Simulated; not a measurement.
# HfO2 (P2_1/c): Mg_Hf, q = −1

Aim: the structure, spin and electronic states of Mg_Hf in HfO2 (P2_1/c) with charge −1. The model is a cell of 96 host atoms with 1 Hf taken out and 1 Mg put in.

Calculated with an electronic-structure code; plane-wave PAW DFT, r2SCAN; relaxation and single points of a defect supercell at fixed charge in a uniform background.

### Step 1. The starting structure

The cell holds 96 atoms: 31 Hf, 64 O and 1 Mg. Cell: a = 10.229 Å, b = 10.363 Å, c = 10.593 Å, α = 90.0°, β = 99.5°, γ = 90.0°. It derives from HfO2 (space group P2_1/c). Nearest the centre at fractional (0.638, 0.521, 0.604): Mg88 at 0.00 Å, O93 at 2.04 Å, O22 at 2.05 Å, O68 at 2.14 Å, O84 at 2.14 Å, O91 at 2.16 Å, O53 at 2.24 Å, O90 at 2.25 Å. The cell carries charge −1.

Known beforehand: the electronic dielectric constant, principal values (4.68, 5.06, 5.10), and the static one, principal values (15.30, 19.46, 21.76), computed on the host (DFPT, PBEsol, on the r2SCAN cell), and a cell off the functional's own equilibrium shifts the ionic part.

The cell's shortest repeat is 10.2 Å.

Spin is on, and the cell's moment is fixed at 1 μB.

### Step 2. Geometry, r2SCAN

Each atom starts 0.05 Å or so off its site in a random direction. Forces are taken at one point at (¼, ¼, ¼). The cell holds 1 electron more than the neutral one, with a uniform background that keeps it neutral on the whole. The electron count is odd, so at least one spin is unpaired; this run locks the moment at 1 μB.

Contents of qm1_M1.relax/input.yaml:

```yaml
crystal:
  lattice:
    - [5.11472524, 0.0, 0.00439096]
    - [0.0, 5.18131434, 0.0]
    - [-0.8752188, 0.0, 5.22383757]
  atoms:
    - { symbol: Hf, position: [0.27617734, 0.45817284, 0.70826142] }
    - { symbol: Hf, position: [0.72382266, 0.95817284, 0.79173858] }
    - { symbol: Hf, position: [0.72382266, 0.54182716, 0.29173858] }
    - { symbol: Hf, position: [0.27617734, 0.04182716, 0.20826142] }
    - { symbol: O, position: [0.44799697, 0.74237157, 0.97842192] }
    - { symbol: O, position: [0.55200303, 0.24237157, 0.52157808] }
    - { symbol: O, position: [0.55200303, 0.25762843, 0.02157808] }
    - { symbol: O, position: [0.44799697, 0.75762843, 0.47842192] }
    - { symbol: O, position: [0.06994267, 0.33347536, 0.34426322] }
    - { symbol: O, position: [0.93005733, 0.83347536, 0.15573678] }
    - { symbol: O, position: [0.93005733, 0.66652464, 0.65573678] }
    - { symbol: O, position: [0.06994267, 0.16652464, 0.84426322] }
  supercell: [2, 2, 2]
  defects: [{ substitution: { at: 87, symbol: Mg } }]
total_charge: -1
basis:
  ecutwfc: 500
  xc_grid: 2
hamiltonian:
  xc: r2scan
  pseudopotentials: { kind: paw, paw: { folder: soft_1 } }
kpoints:
  mp_grid: { grid: [1, 1, 1], shift: [0.25, 0.25, 0.25] }
magnetization:
  spin_polarized: true
  initial_magnetization: 1
  spin_locking: { lock_magnetization: hard }
scf:
  occupations: { method: fixed }
  max_iter: 100
output:
  forces: true
  charged_corrections:
    epsilon: [[5.04, 0.0, 0.14], [0.0, 5.06, 0.0], [0.14, 0.0, 4.74]]
    static_epsilon: [[21.35, 0.0, 1.58], [0.0, 19.46, 0.0], [1.58, 0.0, 15.71]]
relax:
  f_tol: 0.02
  max_steps: 80
  random_displacement: { amplitude: 0.05, seed: 5964 }
checkpoint:
  write: "../qm1_M1.relax.run"
  compress: false
  write_wavefunctions: true
  write_every: 100000
```

Launch:

```
$ dft run input.yaml --threads 32 --pin off --max-ram 56524MiB --backend cuda --events-out ev --progress --plain --runs-dir out --max-vram 78GiB
```

Log:

```text
[... repeated set-up lines and file paths are left out, and long positions are rounded to six places ...]
Warning: This run holds its total moment fixed (magnetization.spin_locking.lock_magnetization: hard) and mixes its density by anderson or broyden (scf.mixing.algorithm, typed or taken by auto). Slabs  [...]
Engine: dft, aarch64-unknown-linux-gnu
[...]
Pseudopotential: Hf, paw, valence charge 26, recommended cutoff 500 eV (meta_gga), soft_1/Hf.paw
Pseudopotential: O, paw, valence charge 6, recommended cutoff 500 eV (meta_gga), soft_1/O.paw
Pseudopotential: Mg, paw, valence charge 10, recommended cutoff 500 eV (meta_gga), soft_1/Mg.paw
Functional definition: r2SCAN
[...]
Crystal: 96 atoms, lattice volume = 1107.655 Å³
Basis set: ecut = 500 eV, 28081 PW (Γ), exchange–correlation on 150×160×160 points (8 copies of the dense FFT grid, shifted against one another)
[...]
relax step   2: F+E_penalty+E_count = -526240.38751778 eV  Δ(F+E_penalty+E_count) = -1.867e0 eV  max|allowed force component| = 1.216e0 eV/Å  Δτ_max = 0.1343 Å  (12 SCF iters, dr2 threshold 1.00e-4 eV [...]
[... the SCF cycles and remarks between the steps are left out from here to the last step ...]
relax step   8: F+E_penalty+E_count = -526241.15052173 eV  Δ(F+E_penalty+E_count) = +5.972e-2 eV  max|allowed force component| = 5.458e-1 eV/Å  Δτ_max = 0.1000 Å  (11 SCF iters, dr2 threshold 1.28e-5  [...]
relax step  11: F+E_penalty+E_count = -526241.23998800 eV  Δ(F+E_penalty+E_count) = -2.527e-3 eV  max|allowed force component| = 9.046e-2 eV/Å  Δτ_max = 0.0076 Å  (11 SCF iters, dr2 threshold 6.42e-7  [...]
[...]
SCF 13 converged in 10 iterations: F = -526241.244667 eV  dr2 = 3.86e-7
[...]
relax step  14: F+E_penalty+E_count = -526241.24564137 eV  Δ(F+E_penalty+E_count) = -9.739e-4 eV  max|allowed force component| = 1.322e-2 eV/Å  Δτ_max = 0.0059 Å  (8 SCF iters, dr2 threshold 8.50e-7 e [...]
[...]
SCF 16 converged in 2 iterations: F = -526241.245641 eV  dr2 = 2.39e-8
[...]
```

Wall time 38 s (1 × NVIDIA GB200 with 32 threads of Arm Neoverse V2, shared host); peak memory 4.2 GiB; 1.9 min of CPU time.

Step by step:

```csv
step,energy less that of the first step (eV),largest force component (eV/Å)
1,0.0000,2.4630
2,-1.8673,1.2160
3,-2.2275,1.1903
4,-2.5412,0.7418
5,-2.6867,0.2417
6,-2.6586,0.3256
7,-2.6901,0.3478
8,-2.6303,0.5458
9,-2.6882,0.3762
10,-2.7173,0.0939
11,-2.7198,0.0905
12,-2.7227,0.0586
13,-2.7245,0.0450
14,-2.7255,0.0132
15,-2.7255,0.0132
```

Relaxation steps 6, 8, 9 were tried and not accepted.

The atoms that moved most (Å, from the sites as typed, ahead of the random displacement, the mean shift of all atoms taken out):

```csv
atom,dx,dy,dz,length
Mg88,-0.007,-0.127,-0.090,0.156
O90,0.055,0.079,0.078,0.124
O46,0.034,-0.075,-0.014,0.083
O93,-0.024,-0.072,0.006,0.076
Hf87,-0.031,-0.063,-0.012,0.071
O53,0.032,-0.047,-0.014,0.059
O84,-0.031,0.043,-0.016,0.055
Hf39,-0.051,0.013,-0.002,0.052
```

The largest force component ends at 0.0132 eV/Å, within the tolerance of 0.02 eV/Å. The energy fell by 2.73 eV, counted from the randomly displaced start.

Neighbours of Mg88 at the end:

```csv
atom,distance (Å)
O22,2.017
O93,2.127
O84,2.142
O68,2.155
O53,2.163
O91,2.244
O90,2.500
Hf2,3.186
```

### Step 3. Levels and charges at this geometry

The relaxed structure is kept and the sampling changed to a 2×2×2 shifted mesh. This run also reports how far each state near the gap is spread, and the spin density at the nuclei.

The sampling is now a 2×2×2 shifted mesh.

Contents of qm1_M1.point/input.yaml:

```yaml
crystal:
  checkpoint: "../qm1_M1.relax.run"
  host: checkpoint
total_charge: -1
basis:
  ecutwfc: 500
  xc_grid: 2
hamiltonian:
  xc: r2scan
  pseudopotentials: { kind: paw, paw: { folder: soft_1 } }
kpoints:
  mp_grid: { grid: [2, 2, 2], shift: [0.5, 0.5, 0.5] }
magnetization:
  spin_polarized: true
  initial_magnetization: 1
  spin_locking: { lock_magnetization: hard }
scf:
  occupations: { method: fermi_dirac, width: 0.01 }
  max_iter: 100
output:
  forces: true
  eigenvalues: true
  charged_corrections:
    epsilon: [[5.04, 0.0, 0.14], [0.0, 5.06, 0.0], [0.14, 0.0, 4.74]]
    static_epsilon: [[21.35, 0.0, 1.58], [0.0, 19.46, 0.0], [1.58, 0.0, 15.71]]
    defect_position: [0.638089, 0.520914, 0.604131]
  eigenstates: { localisation: true }
  populations: true
  efg: {}
checkpoint:
  read: "../qm1_M1.relax.run"
  write: "../qm1_M1.point.run"
  compress: false
  write_wavefunctions: false
  write_every: 100000
```

Log:

```text
[...]
crystal.checkpoint: the structure is that of <dir>, a `relax` run, at its step 15: its result, under r2scan at a charge of -1 e; 96 atoms read, 0 with a starting moment; crystal.structure_sha256 for t [...]
Hf: output.efg is read without spin–orbit coupling, which moves field gradients at and beside such atoms by some per cent and up to a factor of two; PAW files take it under magnetization.noncollinear  [...]
[...]
Crystal: 96 atoms, lattice volume = 1107.655 Å³
Basis set: ecut = 500 eV, 28081 PW (Γ), exchange–correlation on 150×160×160 points (8 copies of the dense FFT grid, shifted against one another)
Bands: 722, of which v1, the nominal top of the filled ones, is band 601 counted from 1 (600 counted from 0)
[...]
k-points: 4 of 8 (time reversal used)
[...]
SCF 1 converged in 9 iterations: F = -526241.235821 eV  dr2 = 6.45e-9
[...]
SCF converged after 9 iterations
[...]
--- Löwdin populations: 96 sites ---
[...]
spilling = 0.002776 (of n_electrons = 1201.000000)
[...]
```

Run time: 21 s. Hardware: 1 × NVIDIA GB200 with 32 threads; peak memory 5.1 GiB.

Under r2SCAN at a 2×2×2 shifted mesh the largest force component on this structure is 0.01 eV/Å.

States next to the filling edge at the first k-point, on the run's own zero (eigenstates.tsv). The participation number counts the atoms that a state is spread over, of 96; bands count from 0.

```csv
spin,band,energy (eV),occupation,participation,largest share on,share
down,594,11.941,1.00,34.6,O84,0.09
down,595,11.984,1.00,20.3,O90,0.17
down,596,12.016,1.00,21.5,O84,0.16
down,597,12.051,1.00,19.9,O22,0.17
down,598,12.165,1.00,24.5,O84,0.07
down,599,12.226,1.00,23.4,O94,0.07
down,600,12.723,0.00,3.0,O93,0.57
down,601,17.121,0.00,53.6,Hf4,0.04
down,602,17.187,0.00,55.9,Hf64,0.04
down,603,17.300,0.00,62.3,Hf4,0.03
down,604,17.440,0.00,51.2,Hf76,0.04
up,595,11.897,1.00,32.5,O84,0.08
up,596,11.949,1.00,19.5,O90,0.14
up,597,11.994,1.00,41.0,O59,0.05
up,598,12.010,1.00,31.6,O22,0.10
up,599,12.167,1.00,25.3,O84,0.07
up,600,12.230,1.00,27.3,O94,0.06
up,601,17.121,0.00,53.6,Hf4,0.04
up,602,17.183,0.00,54.4,Hf64,0.04
up,603,17.298,0.00,62.1,Hf27,0.03
up,604,17.433,0.00,53.4,Hf76,0.04
up,605,17.451,0.00,48.8,Hf3,0.05
```

Under r2SCAN at the first k-point of a 2×2×2 shifted mesh, the highest filled state is spin up, spread over 27 of 96 atoms, and the lowest empty one, 0.49 eV above it, is spin down, spread over 3 of 96 atoms.

The largest moments in the atoms' spheres: O93 0.59, O96 0.07, O22 0.06, O46 0.06, O84 0.06, O11 0.02 μB.

Isotropic hyperfine couplings from the contact spin densities (Fermi contact term with core polarisation, no dipolar part), the largest:

```csv
atom,isotope,distance from the centre (Å),contact spin density (e/Å³),A (MHz)
O93,17O,2.00,0.645,-57.9
Hf39,177Hf,3.96,-0.661,-17.8
Hf85,177Hf,3.42,-0.555,-14.9
O96,17O,3.71,0.128,-11.5
O22,17O,2.10,0.106,-9.5
O46,17O,4.37,0.0876,-7.9
O84,17O,2.17,0.0698,-6.3
Hf2,177Hf,3.26,-0.149,-4.0
Hf64,177Hf,5.18,-0.0976,-2.6
Mg88,25Mg,0.16,-0.0577,2.3
```

From the caveats of place-levels on the r2SCAN run of this state at a 2×2×2 shifted mesh, each cut to its opening words:

- charge −1 (1 μB): it parts from the run at its places by a charge that spreads by about 4.3 Å along one vector (1.7 Å or more is wide), by its potential at epsilon [[5.04, 0, [...]
- charge −1 (1 μB): its displacements don't fall off away from the defect: farther atoms stand 0.013 Å off the host's places
- charge −1 (1 μB): flagged: stability check not made

### Step 4. What came out

| Property | Result |
| --- | --- |
| charge | −1 |
| total moment | 1.00 μB, locked in the input |
| energy gained in the first finished relaxation of this state as set up | 2.73 eV, from the randomly displaced start |
| largest displacement from the ideal sites | 0.16 Å |
| neighbours of Mg88 | O 2.02, O 2.13, O 2.14, O 2.15, O 2.16, O 2.24 Å |
| correction by place-levels, image charge and alignment (r2SCAN) | 0.37 eV |
| move of Mg88 off its site | 0.16 Å |
| highest filled state at the first k-point | spin up, spread over 27 of 96 atoms |
| lowest empty state at the first k-point | 0.49 eV above it, spin down, spread over 3 of 96 atoms |
| largest moment in an atom's sphere | 0.59 μB on O93 |
| largest contact hyperfine coupling | -58 MHz (17O, O93) |

What this shows: At charge −1 the cell relaxes by 2.73 eV from its start (a figure that depends in part on that start) in its first finished relaxation; after the last one (r2SCAN) atoms stand up to 0.16 Å from the ideal sites; at the first k-point the highest filled state is spread over 27 of 96 atoms and the lowest empty one lies 0.49 eV above it. place-levels (r2SCAN) holds charge −1 at 1 μB, and puts (0/−1) at 0.03 eV and (−1/−2) at 0.32 eV above the valence top, with a gap of 4.60 eV. The energy fell by 2.725 eV from the randomly displaced start; against the sites as typed, Mg88 ends farthest off, by 0.16 Å, once the mean shift is taken out. Against a neutral run at the same places, place-levels reads the difference in charge as wide (4.25 Å where it is widest against the cell, wide from 1.75 Å); the carrier so read can be that of either run. What this leaves open: r2SCAN makes the gap too small and tends to spread out bound carriers; spin–orbit coupling, which can matter with heavy atoms, is left out.

[Logs are printed without paths, hosts, clocks, repeated set-up lines and the standing remarks that a program may print on its own settings, such as how far it seeks lower states.]

[Hosts, paths, dates, database ids (printed as entryN), source tags and the programs' standing remarks are cut or masked in the printed files.]

[A defect's name tells the site on which it was built; relaxed atoms can leave that site.]

[For some hosts the program warned that the k-mesh of the response run may be too coarse for force constants and the static dielectric constant; such warnings are not shown here.]
